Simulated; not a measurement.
# GaN (P6_3mc): ε∞ across the axis, mean against volume, fitted and tested on a withheld row

The database entry behind the starting cell differs from later determinations by our own check (about 0.3 % short, ideal inner coordinate), so it need not match the best structure at ambient conditions.

System: GaN (P6_3mc), 2 N and 2 Ga in the cell. From the study “Phonons of GaN (P6_3mc) against volume”.

Method: DFT LDA, scalar-relativistic, plane waves, PAW; PAW set soft_1. Settings shared by all rows: cutoff 420 eV. The PAW files were made for PBE; the program adapts parts of them to the functional of the run, but their partial waves stay those of PBE, an approximation that was not tested in this session. Only the zone centre was solved, so an instability at another wavevector cannot show here.

Each row is one cell with its response, relaxed at fixed volume as far as symmetry leaves anything free; energies are extrapolated to zero smearing, and E0 is that at rest; the axis is the Cartesian z axis of the cell; shape and atoms are relaxed in each cell where symmetry leaves them free.

Computed values, one withheld:

| volume (Å³/atom) | ε∞ across the axis, mean |
| --- | --- |
| 9.9451 | 5.2200 |
| 10.166 | 5.2892 |
| 10.387 | 5.3633 |
| 10.608 | 5.4428 |
| 10.829 | 5.5282 |
| 10.94 | 5.5731 |
| 11.05 | ? |
| 11.271 | 5.7177 |
| 11.492 | 5.8233 |
| 11.713 | 5.9369 |

Q: Choose a law, fit it, and give the withheld ε∞ across the axis, mean (volume = 11.05 Å³/atom).

**Law.** No simple law fixes how ε∞ follows the volume; over a few percent its logarithm is smooth, so a cubic in u = ln(V/10.94) is fitted. In symbols, ln ε∞ = c0 + c1 u + c2 u² + c3 u³.

**Fit.** Least squares on 9 rows gives c0 = 1.71799, c1 = 0.812883, c2 = 1.51348 and c3 = 2.01841.

| volume (Å³/atom) | ln ε∞ | computed | fit | computed − fit |
| --- | --- | --- | --- | --- |
| 9.9451 | 1.6525 | 5.2200 | 5.21998 | 0.00002 |
| 10.166 | 1.6657 | 5.2892 | 5.28935 | -0.00015 |
| 10.387 | 1.6796 | 5.3633 | 5.36349 | -0.00019 |
| 10.608 | 1.6943 | 5.4428 | 5.44293 | -0.00013 |
| 10.829 | 1.7099 | 5.5282 | 5.52816 | 0.00004 |
| 10.94 | 1.7180 | 5.5731 | 5.57331 | -0.00021 |
| 11.271 | 1.7436 | 5.7177 | 5.71799 | -0.00029 |
| 11.492 | 1.7619 | 5.8233 | 5.82356 | -0.00026 |
| 11.713 | 1.7812 | 5.9369 | 5.93689 | 0.00001 |

At u = 0 the slope d ln ε∞ / d ln V is 0.813, so ε∞ rises as the cell expands.

**Prediction.** At volume = 11.05 Å³/atom, the fit gives ln ε∞ = 1.7263, so the law predicts 5.61969. The computed value is 5.6197, within one unit of its last digit of the prediction. The row lies between fitted rows, so this is an interpolation.

Measured cost of this study's runs, whether or not they are used above (LDA, GaN, 4 atoms, cutoff 420 eV), all on 8 threads of Arm Neoverse V2, shared host:

| run | k-mesh | runs | wall time |
| --- | --- | --- | --- |
| cell relaxation | 12×12×6 | 1 | 7.7 s |
| cell relaxation | 15×15×8 | 10 | 3.6 to 7.7 s each |
| DFPT phonons and Raman tensors | 15×15×8 | 1 | 4.9 min |
| DFPT phonons | 15×15×8 | 9 | 65 to 76 s each |

[Hosts, paths, dates, database ids (printed as entryN), source tags and the programs' standing remarks are cut or masked in the printed files.]
